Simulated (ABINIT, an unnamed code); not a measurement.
An input for ABINIT 10.8.3 (LiCl (P6_3mc)):

```
acell 3*1.0 Angstrom
rprim 
  3.924882208329 0.000000000018 0.000000000000
  -1.962441104180 3.399047699266 0.000000000000
  0.000000000000 0.000000000000 6.357161000000
ntypat 2
znucl 3 17
natom 4
typat 1 1 2 2
xred 
  0.666666666667 0.333333333333 0.876017000000
  0.333333333333 0.666666666667 0.376017000000
  0.666666666667 0.333333333333 0.498984000000
  0.333333333333 0.666666666667 0.998984000000
pp_dirpath "pseudos"
pseudos "Li.upf, Cl.upf"
ecut 33
ngkpt 6 6 4
nshiftk 1
shiftk 0.11 0.21 0.31
kptopt 3
chksymbreak 0
istwfk *1
occopt 1
irdwfk 1
optdriver 99
bs_calctype 1
mbpt_sciss 2.987 eV
bs_loband 5
nband 18
bs_exchange_term 1
bs_coulomb_term 21
bs_coupling 0
bs_algorithm 2
bs_freq_mesh 0 15 0.1 eV
zcut 0.15 eV
ecuteps 3
ecutwfn 16.5
inclvkb 2
mdf_epsinf 2.5
irdden 1
bs_haydock_niter 300
bs_haydock_tol -0.02 0
indata_prefix "in"
outdata_prefix "out"
tmpdata_prefix "tmp"
```

```sh
OMP_NUM_THREADS=1 mpirun -n 4 abinit run.abi > log
```

**Question.** Estimate wall time and host memory on 4 MPI ranks of Arm Neoverse N1, shared host.

It took 19 min; on shared hardware allow 9.5 min to 38 min. Peak host memory was 2.2 GiB.

The kernel grows as the square of the matrix size, and full diagonalisation as its cube.

[Paths, hosts, dates, memory and timing lines, banners, echoed tables and standing remarks are left out of the program output.]

[Logs are printed without paths, hosts, clocks, repeated set-up lines and the standing remarks that a program may print on its own settings, such as how far it seeks lower states.]

[Runs of the session that timed out or met a known fault of the program may be left out.]

[Hosts, paths, dates, database ids (printed as entryN), source tags and the programs' standing remarks are cut or masked in the printed files.]

[G0W0 gaps are taken among the corrected bands and points alone; a level outside them can change the order at an edge.]

[Where the unnamed code stands beside ABINIT at settings called matched, ABINIT's density can come from a denser mesh and the files from another edition; pairs whose starting gaps differed by over 0.03 eV were left out, so agreement reads better than it is.]
